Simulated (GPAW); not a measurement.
Entries from a set of simulations; values are calculated unless marked as measured.

```cif
data_bao
_symmetry_space_group_name_H-M 'Fm-3m'
_symmetry_Int_Tables_number 225
_cell_length_a 5.5000
_cell_length_b 5.5000
_cell_length_c 5.5000
_cell_angle_alpha 90.000
_cell_angle_beta 90.000
_cell_angle_gamma 90.000
_cell_volume 166.38
loop_
_atom_site_label
_atom_site_type_symbol
_atom_site_symmetry_multiplicity
_atom_site_Wyckoff_symbol
_atom_site_fract_x
_atom_site_fract_y
_atom_site_fract_z
_atom_site_occupancy
Ba1 Ba 4 a 0.00000 0.00000 0.00000 1
O1 O 4 b 0.50000 0.00000 0.00000 1
_calc_subject 'Optical response of BaO'
_calc_method 'DFT, PBE, plane-wave PAW (GPAW data sets), scalar-relativistic, RPA, optical limit (and 2 further levels or steps)'
_calc_program 'GPAW 26.7.0'
_calc_settings_of_one_run 'response mesh 11×11×11, line width 0.15 eV, local field cutoff 50 eV, cutoff 500 eV, RPA kernel'
_calc_cost '3 runs, 68 s in all on 1 thread of Arm Neoverse V1, shared host (the runs of this entry)'
_calc_notes 'The database entry behind the starting cell differs from later determinations by our own check (about 0.7 % short). In this version of GPAW the matrix elements of the optical limit are incomplete, which can lower ε − 1 by up to a tenth where first-row anions or d states rule, and shift it by more in d metals. Excitons and phonon-assisted transitions are missing; PBE gaps are as a rule too small, which pulls the onset down and ε∞ up. Distinct maxima of Im ε, read by a parabola through the highest points, lie at 6.65 eV (4.9), 7.61 eV (5.8), 8.44 eV (4.3) and 13.16 eV (1.5). Spin-orbit coupling is left out although heavy atoms are present.'
_calc_electronic_dielectric_constant_eps_infinity_mean_over_x_y_and_z_by_symmetry_where_fewer_were_run_rpa '4.08'
_calc_main_peak_of_im_epsilon_first_axis '7.61 eV'
_calc_centre_of_weight_of_the_strongest_loss_peak_in_the_window_first_axis '10.9 eV'
```

[Machine, clock and banner lines and Python warnings are left out of the logs.]

[Logs are printed without paths, hosts, clocks, repeated set-up lines and the standing remarks that a program may print on its own settings, such as how far it seeks lower states.]

[Hosts, paths, dates, database ids (printed as entryN), source tags and the programs' standing remarks are cut or masked in the printed files.]
